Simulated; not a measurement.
# O_i (4-fold void) in TiO2 (I4_1/amd), charge −2

Wanted: the geometry of O_i (4-fold void) at charge −2 in TiO2 (I4_1/amd), and the states that it brings. We take a cell of 96 host atoms with 1 O put in.

Program: an electronic-structure code. Level of theory: plane-wave PAW DFT, r2SCAN; relaxation and single points of a defect supercell at fixed charge in a uniform background. Results are calculated unless marked as measured.

### Step 1. Set-up

The cell holds 97 atoms: 32 Ti and 65 O. Cell: a = 10.684 Å, b = 10.684 Å, c = 9.593 Å, α = 90.0°, β = 90.0°, γ = 90.0°. It derives from TiO2 (space group I4_1/amd). Nearest the centre at fractional (0.625, 0.375, 0.250): O97 at 0.00 Å, O64 at 1.93 Å, O85 at 1.93 Å, O95 at 1.93 Å, O70 at 1.93 Å, Ti53 at 2.67 Å, Ti56 at 2.67 Å, Ti77 at 2.67 Å. The cell carries charge −2.

Screening for the image-charge correction: ε∞ = (6.86, 6.86, 6.30), ε0 = (65.68, 65.68, 30.22), computed on the host (DFPT, PBEsol, on the r2SCAN cell), and a cell off the functional's own equilibrium shifts the ionic part.

The cell's shortest repeat is 9.6 Å.

### Step 2. Relaxing the atoms, r2SCAN

Each atom starts 0.05 Å or so off its site in a random direction: a symmetric start keeps its symmetry, and would miss off-centre moves and Jahn–Teller distortions. Forces are taken at one point at (¼, ¼, ¼). The cell holds 2 electrons more than the neutral one, with a uniform background that keeps it neutral on the whole.

qm2.relax/input.yaml

```yaml
crystal:
  lattice:
    - [3.77722781, 3.77722781, 0.0]
    - [-3.77722781, 3.77722781, 0.0]
    - [0.0, 0.0, 9.59309384]
  atoms:
    - { symbol: Ti, position: [0.0, 0.0, 0.0] }
    - { symbol: Ti, position: [0.0, 0.5, 0.5] }
    - { symbol: Ti, position: [0.5, 0.0, 0.5] }
    - { symbol: Ti, position: [0.5, 0.5, 0.0] }
    - { symbol: Ti, position: [0.25, 0.25, 0.25] }
    - { symbol: Ti, position: [0.25, 0.75, 0.75] }
    - { symbol: Ti, position: [0.75, 0.25, 0.75] }
    - { symbol: Ti, position: [0.75, 0.75, 0.25] }
    - { symbol: O, position: [0.25, 0.25, 0.45716038] }
    - { symbol: O, position: [0.25, 0.75, 0.95716038] }
    - { symbol: O, position: [0.75, 0.25, 0.95716038] }
    - { symbol: O, position: [0.75, 0.75, 0.45716038] }
    - { symbol: O, position: [0.0, 0.0, 0.20716038] }
    - { symbol: O, position: [0.0, 0.5, 0.70716038] }
    - { symbol: O, position: [0.5, 0.0, 0.70716038] }
    - { symbol: O, position: [0.5, 0.5, 0.20716038] }
    - { symbol: O, position: [0.25, 0.25, 0.04283962] }
    - { symbol: O, position: [0.25, 0.75, 0.54283962] }
    - { symbol: O, position: [0.75, 0.25, 0.54283962] }
    - { symbol: O, position: [0.75, 0.75, 0.04283962] }
    - { symbol: O, position: [0.0, 0.0, 0.79283962] }
    - { symbol: O, position: [0.0, 0.5, 0.29283962] }
    - { symbol: O, position: [0.5, 0.0, 0.29283962] }
    - { symbol: O, position: [0.5, 0.5, 0.79283962] }
  supercell: [2, 2, 1]
  defects: [{ interstitial: { symbol: O, position: [0.625, 0.375, 0.25] } }]
total_charge: -2
basis:
  ecutwfc: 500
  xc_grid: 2
hamiltonian:
  xc: r2scan
  pseudopotentials: { kind: paw, paw: { folder: soft_1 } }
kpoints:
  mp_grid: { grid: [1, 1, 1], shift: [0.25, 0.25, 0.25] }
scf:
  occupations: { method: fixed }
  max_iter: 100
output:
  forces: true
  charged_corrections: { epsilon: [6.86, 6.86, 6.3], static_epsilon: [65.68, 65.68, 30.22] }
relax:
  f_tol: 0.02
  max_steps: 80
  random_displacement: { amplitude: 0.05, seed: 9375 }
checkpoint:
  write: "../qm2.relax.run"
  compress: false
  write_wavefunctions: true
  write_every: 100000
```

Launch:

```console
$ dft run input.yaml --threads 32 --pin off --max-ram 56524MiB --backend cuda --events-out ev --progress --plain --runs-dir out --max-vram 78GiB
```

Numbers of over 12 decimals in the logs are rounded to 6 here.

The log of the run:

```text
[... repeated set-up lines and file paths are left out, and long positions are rounded to six places ...]
Engine: dft, aarch64-unknown-linux-gnu
Pseudopotentials: kind: paw
Pseudopotential: Ti, paw, valence charge 12, recommended cutoff 500 eV (meta_gga), soft_1/Ti.paw
Pseudopotential: O, paw, valence charge 6, recommended cutoff 500 eV (meta_gga), soft_1/O.paw
Functional definition: r2SCAN
  parameter k0 = 0.174
  parameter k1 = 0.065
  parameter a1 = 4.9479
  exchange = r2scan_x(k0 = k0, k1 = k1, a1 = a1)
  correlation = r2scan_c
[...]
Crystal: 97 atoms, lattice volume = 1094.952 Å³
Basis set: ecut = 500 eV, 27819 PW (Γ), exchange–correlation on 160×160×144 points (8 copies of the dense FFT grid, shifted against one another)
Bands: 485, of which v1, the nominal top of the filled ones, is band 388 counted from 1 (387 counted from 0)
Symmetry: 1 space group operations
k-points: 1
Non-local potential: Ti, projectors of the file, l = 0: 3, l = 1: 2, l = 2: 3, l = 3: 1
Non-local potential: O, projectors of the file, l = 0: 2, l = 1: 2, l = 2: 1
PAW form: soft (Blöchl's): semilocal exchange-correlation on the pseudo side does not see the compensation charge
PAW frozen core: Ti, regenerated for the run's functional (the file was generated under x = pbe(κ = 0.804, μ = 0.219515), c = pbe(β = 0.066725))
PAW frozen core: O, regenerated for the run's functional (the file was generated under x = pbe(κ = 0.804, μ = 0.219515), c = pbe(β = 0.066725))
PAW one-centre angular grid: Ti, 590 points (default); XC on 160 Gauss nodes
PAW one-centre angular grid: O, 302 points (default); XC on 160 Gauss nodes
Initial density: superposition of atomic densities (chi_scale 0.1, normalization cell, long waves kept (reshape's long-wave potential 0.26 eV rms))
Initial wavefunctions: pseudopotential atomic-orbital guess
[...]
Functional: x = r2scan, c = r2scan; τ floored in thin density (d = 2e-4 eV/Å³)
SCF iter   1: F=—  HF=-117229.709317 eV  |F-HF|=—  |Δ(HF+E_count)|=         —  Δρ=1.02e-1  dr2=2.10e2  dr2_τ=1.39e1  ethr=3.10e-3  ⟨swp⟩=4.0  Hψ=1335  notcnv=0  defer=88
preconditioner: auto → Resta (q_TF=auto, 2.576 Å⁻¹)  ε∞=6.4  [insulator: Δε(μ)=0.074 eV  Ē_g=10.972 eV  n_scr=314 (ndim 8)  ℏωp=25.6 eV  f_vac=0.000  ε∞_Penn≈6.4]
SCF iter   2: F=—  HF=-117238.611520 eV  |F-HF|=—  |Δ(HF+E_count)|=    8.90e0  Δρ=9.11e-2  dr2=1.02e2  dr2_τ=1.20e1  ethr=3.10e-3  ⟨swp⟩=4.0  Hψ=1053  notcnv=0  defer=92
[...]
SCF iter  22: F=-117220.614299 eV  HF=-117220.614303 eV  |F-HF|=3.96e-6  |Δ(HF+E_count)|=   2.01e-7  Δρ=1.67e-5  dr2=5.30e-6  dr2_τ=1.07e-7  ethr=1.29e-9  ⟨swp⟩=3.0  Hψ=1279  notcnv=0
SCF 1 converged in 22 iterations: F = -117220.614299 eV  dr2 = 5.30e-6
  greatest PAW one-centre occupation: 1.000 electrons in one spin orbital (limit 2), on the Ti atom at site 26 (counted from 0), in its partial waves of l = 1
relax step   1: F+E_penalty+E_count = -117220.61429860 eV  Δ(F+E_penalty+E_count) = +0.000e0 eV  max|allowed force component| = 3.663e0 eV/Å  Δτ_max = 0.0000 Å  (22 SCF iters, dr2 threshold 1.00e-5 eV, accepted)
[... the SCF cycles and remarks between the steps are left out from here to the last step ...]
relax step   2: F+E_penalty+E_count = -117223.60179089 eV  Δ(F+E_penalty+E_count) = -2.987e0 eV  max|allowed force component| = 2.608e0 eV/Å  Δτ_max = 0.1988 Å  (12 SCF iters, dr2 threshold 1.00e-4 eV, accepted)
relax step   3: F+E_penalty+E_count = -117225.00012930 eV  Δ(F+E_penalty+E_count) = -1.398e0 eV  max|allowed force component| = 1.864e0 eV/Å  Δτ_max = 0.1952 Å  (9 SCF iters, dr2 threshold 1.00e-4 eV, accepted)
[...]
SCF 4 converged in 11 iterations: F = -117225.820897 eV  dr2 = 1.71e-5
relax step   4: F+E_penalty+E_count = -117225.82089723 eV  Δ(F+E_penalty+E_count) = -8.208e-1 eV  max|allowed force component| = 1.527e0 eV/Å  Δτ_max = 0.1922 Å  (11 SCF iters, dr2 threshold 1.00e-4 eV, accepted)
[...]
SCF 5 converged in 11 iterations: F = -117226.548546 eV  dr2 = 3.58e-5
[...]
SCF 6 converged in 8 iterations: F = -117227.617766 eV  dr2 = 2.15e-5
[...]
SCF 7 converged in 7 iterations: F = -117228.418028 eV  dr2 = 4.51e-5
[...]
SCF 8 converged in 7 iterations: F = -117228.954117 eV  dr2 = 4.21e-5
[...]
SCF 9 converged in 7 iterations: F = -117229.068430 eV  dr2 = 2.99e-5
[...]
SCF 10 converged in 9 iterations: F = -117229.034097 eV  dr2 = 1.79e-6
[...]
SCF 11 converged in 10 iterations: F = -117229.101545 eV  dr2 = 4.11e-8
[...]
SCF 12 converged in 7 iterations: F = -117229.105190 eV  dr2 = 3.15e-7
[...]
SCF 13 converged in 3 iterations: F = -117229.105190 eV  dr2 = 6.06e-8
[...]
SCF 14 converged in 2 iterations: F = -117229.105190 eV  dr2 = 1.92e-8
[...]
- { symbol: O, position: [0.120536, 0.626701, 0.041791] }
    - { symbol: O, position: [0.125497, 0.872237, 0.540200] }
    - { symbol: O, position: [0.373785, 0.625007, 0.542915] }
    - { symbol: O, position: [0.373780, 0.874046, 0.042393] }
    - { symbol: O, position: [-0.001800, 0.499039, 0.791441] }
    - { symbol: O, position: [-0.006548, 0.746173, 0.290538] }
    - { symbol: O, position: [0.253714, 0.504534, 0.291399] }
    - { symbol: O, position: [0.250335, 0.751326, 0.792672] }
    - { symbol: Ti, position: [0.498842, -0.000832, -0.002770] }
    - { symbol: Ti, position: [0.498074, 0.249288, 0.500004] }
    - { symbol: Ti, position: [0.749820, 0.002483, 0.498550] }
    - { symbol: Ti, position: [0.749424, 0.247757, -0.006308] }
    - { symbol: Ti, position: [0.623316, 0.124855, 0.247320] }
    - { symbol: Ti, position: [0.621296, 0.375662, 0.753209] }
    - { symbol: Ti, position: [0.875550, 0.126323, 0.744586] }
    - { symbol: Ti, position: [0.857102, 0.366132, 0.259936] }
    - { symbol: O, position: [0.618746, 0.122129, 0.458192] }
    - { symbol: O, position: [0.622425, 0.374471, 0.960111] }
    - { symbol: O, position: [0.876334, 0.124663, 0.949193] }
    - { symbol: O, position: [0.909683, 0.400747, 0.466101] }
    - { symbol: O, position: [0.502958, -0.003178, 0.204209] }
    - { symbol: O, position: [0.500480, 0.242622, 0.710905] }
    - { symbol: O, position: [0.749727, -0.000594, 0.704181] }
    - { symbol: O, position: [0.766542, 0.219249, 0.185702] }
    - { symbol: O, position: [0.616159, 0.127371, 0.036122] }
    - { symbol: O, position: [0.593490, 0.392099, 0.560996] }
    - { symbol: O, position: [0.870401, 0.132939, 0.539146] }
    - { symbol: O, position: [0.864737, 0.379004, 0.046124] }
    - { symbol: O, position: [0.495926, -0.003297, 0.789891] }
    - { symbol: O, position: [0.495746, 0.245132, 0.288919] }
    - { symbol: O, position: [0.747341, -0.000780, 0.295258] }
    - { symbol: O, position: [0.747761, 0.248350, 0.786951] }
    - { symbol: Ti, position: [0.500335, 0.502040, 0.002566] }
    - { symbol: Ti, position: [0.500741, 0.748061, 0.494842] }
    - { symbol: Ti, position: [0.739999, 0.483005, 0.486729] }
    - { symbol: Ti, position: [0.751687, 0.751896, -0.004902] }
    - { symbol: Ti, position: [0.633731, 0.627705, 0.247035] }
    - { symbol: Ti, position: [0.623379, 0.874236, 0.746107] }
    - { symbol: Ti, position: [0.870985, 0.619808, 0.742560] }
    - { symbol: Ti, position: [0.874463, 0.877286, 0.249039] }
    - { symbol: O, position: [0.620758, 0.619886, 0.452199] }
    - { symbol: O, position: [0.625774, 0.876898, 0.951986] }
    - { symbol: O, position: [0.872884, 0.624793, 0.955812] }
    - { symbol: O, position: [0.877965, 0.879913, 0.455684] }
    - { symbol: O, position: [0.506820, 0.496782, 0.208027] }
    - { symbol: O, position: [0.499766, 0.749209, 0.705176] }
    - { symbol: O, position: [0.752530, 0.490886, 0.701043] }
    - { symbol: O, position: [0.741101, 0.766341, 0.199615] }
    - { symbol: O, position: [0.625021, 0.627304, 0.039502] }
    - { symbol: O, position: [0.626300, 0.871902, 0.539435] }
    - { symbol: O, position: [0.866143, 0.631991, 0.541938] }
    - { symbol: O, position: [0.877335, 0.875585, 0.038194] }
    - { symbol: O, position: [0.498208, 0.502465, 0.797837] }
    - { symbol: O, position: [0.497169, 0.749966, 0.291836] }
    - { symbol: O, position: [0.774618, 0.536168, 0.281419] }
    - { symbol: O, position: [0.748093, 0.747802, 0.788941] }
    - { symbol: O, position: [0.718059, 0.344126, 0.373022] }
```

Elapsed: 15 s, on 1 × NVIDIA GB200 with 32 threads of Arm Neoverse V2, shared host; peak memory 2 GiB.

Step by step:

| step | energy less that of the first step (eV) | largest force component (eV/Å) |
| --- | --- | --- |
| 1 | 0.0000 | 3.6628 |
| 2 | -2.9875 | 2.6080 |
| 3 | -4.3858 | 1.8644 |
| 4 | -5.2066 | 1.5268 |
| 5 | -5.9342 | 2.1844 |
| 6 | -7.0035 | 2.8960 |
| 7 | -7.8037 | 1.7096 |
| 8 | -8.3398 | 0.5610 |
| 9 | -8.4541 | 0.2062 |
| 10 | -8.4198 | 0.3599 |
| 11 | -8.4872 | 0.0726 |
| 12 | -8.4909 | 0.0131 |
| 13 | -8.4909 | 0.0130 |

Relaxation step 10 was tried and not accepted.

The atoms that moved most (Å, from the sites as typed, ahead of the random displacement, the mean shift of all atoms taken out):

| atom | dx | dy | dz | length |
| --- | --- | --- | --- | --- |
| O97 | 0.937 | 0.472 | 1.181 | 1.580 |
| O95 | -0.087 | 0.462 | -0.108 | 0.482 |
| O60 | 0.068 | 0.459 | 0.087 | 0.472 |
| O64 | 0.358 | -0.105 | -0.205 | 0.425 |
| O66 | -0.367 | -0.106 | 0.176 | 0.420 |
| Ti75 | 0.053 | -0.201 | -0.126 | 0.243 |
| Ti56 | -0.068 | -0.200 | 0.097 | 0.232 |
| O88 | -0.190 | 0.059 | -0.071 | 0.212 |

The largest force component ends at 0.0130 eV/Å, within the tolerance of 0.02 eV/Å. The energy fell by 8.49 eV, counted from the randomly displaced start.

Neighbours of O97 at the end:

| atom | distance (Å) |
| --- | --- |
| Ti56 | 1.854 |
| Ti75 | 1.856 |
| O64 | 2.297 |
| O66 | 2.299 |
| O95 | 2.312 |
| O60 | 2.314 |
| O70 | 2.722 |
| O57 | 2.724 |

### Step 3. Single point

The relaxed structure is kept and the sampling changed to a 2×2×2 shifted mesh. This run also reports how far each state near the gap is spread.

The sampling is now a 2×2×2 shifted mesh.

qm2.point/input.yaml

```yaml
crystal:
  checkpoint: "../qm2.relax.run"
  host: checkpoint
total_charge: -2
basis:
  ecutwfc: 500
  xc_grid: 2
hamiltonian:
  xc: r2scan
  pseudopotentials: { kind: paw, paw: { folder: soft_1 } }
kpoints:
  mp_grid: { grid: [2, 2, 2], shift: [0.5, 0.5, 0.5] }
scf:
  occupations: { method: fermi_dirac, width: 0.01 }
  max_iter: 100
output:
  forces: true
  eigenvalues: true
  charged_corrections:
    epsilon: [6.86, 6.86, 6.3]
    static_epsilon: [65.68, 65.68, 30.22]
    defect_position: [0.625, 0.375, 0.25]
  eigenstates: { localisation: true }
  populations: true
  band_densities: [{ bands: [v1, v1] }, { bands: [c1, c1] }]
  write_density: true
  write_potential: true
  volumetric_format: npy
checkpoint:
  read: "../qm2.relax.run"
  write: "../qm2.point.run"
  compress: false
  write_wavefunctions: false
  write_every: 100000
```

The log of the run:

```text
crystal.checkpoint: the structure is that of <dir>, a `relax` run, at its step 13: its result, under r2scan at a charge of -2 e; 97 atoms read, 0 with a starting moment; crystal.structure_sha256 for t [...]
[...]
Crystal: 97 atoms, lattice volume = 1094.952 Å³
Basis set: ecut = 500 eV, 27819 PW (Γ), exchange–correlation on 160×160×144 points (8 copies of the dense FFT grid, shifted against one another)
Bands: 485, of which v1, the nominal top of the filled ones, is band 388 counted from 1 (387 counted from 0)
[...]
k-points: 4 of 8 (time reversal used)
[...]
SCF iter   4: F=—  HF=-117229.108821 eV  |F-HF|=—  |Δ(HF+E_count)|=   3.52e-7  Δρ=1.17e-5  dr2=1.33e-6  dr2_τ=1.09e-7  ethr=5.73e-10  ⟨swp⟩=2.0  Hψ=2703  notcnv=0
SCF iter   5: F=-117229.108821 eV  HF=-117229.108821 eV  |F-HF|=1.76e-8  |Δ(HF+E_count)|=   1.02e-7  Δρ=2.82e-6  dr2=8.65e-8  dr2_τ=6.53e-9  ethr=1.29e-11  ⟨swp⟩=6.2  Hψ=11552  notcnv=0
SCF 1 converged in 5 iterations: F = -117229.108821 eV  dr2 = 8.65e-8
[...]
SCF converged after 5 iterations
Free energy (F): -117229.108821 eV
[...]
Fermi energy:    8.720871 eV
[...]
--- Löwdin populations: 97 sites ---
[...]
spilling = 0.003326 (of n_electrons = 776.000000)
--- Band densities, each state counted as filled ---
[...]
```

Run time: 4.3 s. Hardware: 1 × NVIDIA GB200 with 32 threads; peak memory 2.9 GiB; 43 s of CPU time.

Under r2SCAN at a 2×2×2 shifted mesh the largest force component on this structure is 0.02 eV/Å.

From eigenstates.tsv, first k-point; energies on the run's zero. The participation number counts the atoms that a state is spread over, of 97; bands count from 0.

| spin | band | energy (eV) | occupation | participation | largest share on | share |
| --- | --- | --- | --- | --- | --- | --- |
| both | 382 | 6.701 | 2.00 | 44.2 | O45 | 0.06 |
| both | 383 | 6.777 | 2.00 | 38.5 | O97 | 0.08 |
| both | 384 | 6.827 | 2.00 | 40.8 | O83 | 0.06 |
| both | 385 | 6.834 | 2.00 | 37.9 | O97 | 0.08 |
| both | 386 | 7.170 | 2.00 | 9.3 | O97 | 0.25 |
| both | 387 | 7.584 | 2.00 | 4.3 | O97 | 0.42 |
| both | 388 | 9.852 | 0.00 | 27.2 | Ti73 | 0.05 |
| both | 389 | 9.988 | 0.00 | 27.4 | Ti53 | 0.07 |
| both | 390 | 10.173 | 0.00 | 34.2 | Ti4 | 0.05 |
| both | 391 | 10.252 | 0.00 | 30.6 | Ti5 | 0.07 |
| both | 392 | 10.270 | 0.00 | 38.0 | Ti51 | 0.07 |

Under r2SCAN at the first k-point of a 2×2×2 shifted mesh, the highest filled state is spread over 4 of 97 atoms, and the lowest empty one, 2.27 eV above it, is spread over 27 of 97 atoms.

From the caveats of place-levels on the r2SCAN run of this state at a 2×2×2 shifted mesh, each cut to its opening words:

- charge −2: it parts from the run at its places by a charge that spreads by about 2.4 Å along one vector (1.7 Å or more is wide), by its potential at epsilon [6.86, 6.86, [...]
- charge −2: its displacements don't fall off away from the defect: farther atoms stand 0.043 Å off the host's places

### Step 4. Results

| Quantity | Value |
| --- | --- |
| charge | −2 |
| total moment | none, the run has no spin polarisation |
| energy gained in the first finished relaxation of this state as set up | 8.49 eV, from the start as set up |
| largest displacement from the places given at the start | 1.58 Å |
| neighbours of O97 | Ti 1.85, Ti 1.86, O 2.30, O 2.30, O 2.31, O 2.31 Å |
| highest filled state at the first k-point | spread over 4 of 97 atoms |
| lowest empty state at the first k-point | 2.27 eV above it, spread over 27 of 97 atoms |

**Reading.** At charge −2 the cell relaxes by 8.49 eV from its start (a figure that depends in part on that start) in its first finished relaxation; after the last one (r2SCAN) atoms stand up to 1.58 Å from the places given at the start; at the first k-point the highest filled state is spread over 4 of 97 atoms and the lowest empty one lies 2.27 eV above it. place-levels (r2SCAN) holds charge −2 at 0 μB (lowest) and 2 μB (0.93 eV over the lowest), and puts (−1/−2) at 1.92 eV (no change of the lowest state) above the valence top, with a gap of 2.54 eV. The energy fell by 8.491 eV from the randomly displaced start; against the sites as typed, O97 ends farthest off, by 1.58 Å, once the mean shift is taken out. O97 ends 1.58 Å from where it was put, so the defect's name tells the start alone. Against a neutral run at the same places, place-levels reads the difference in charge as wide (2.38 Å where it is widest against the cell, wide from 1.66 Å); the carrier so read can be that of either run. What this leaves open: r2SCAN makes the gap too small and tends to spread out bound carriers.

[Logs are printed without paths, hosts, clocks, repeated set-up lines and the standing remarks that a program may print on its own settings, such as how far it seeks lower states.]

[Hosts, paths, dates, database ids (printed as entryN), source tags and the programs' standing remarks are cut or masked in the printed files.]

[A defect's name tells the site on which it was built; relaxed atoms can leave that site.]

[For some hosts the program warned that the k-mesh of the response run may be too coarse for force constants and the static dielectric constant; such warnings are not shown here.]
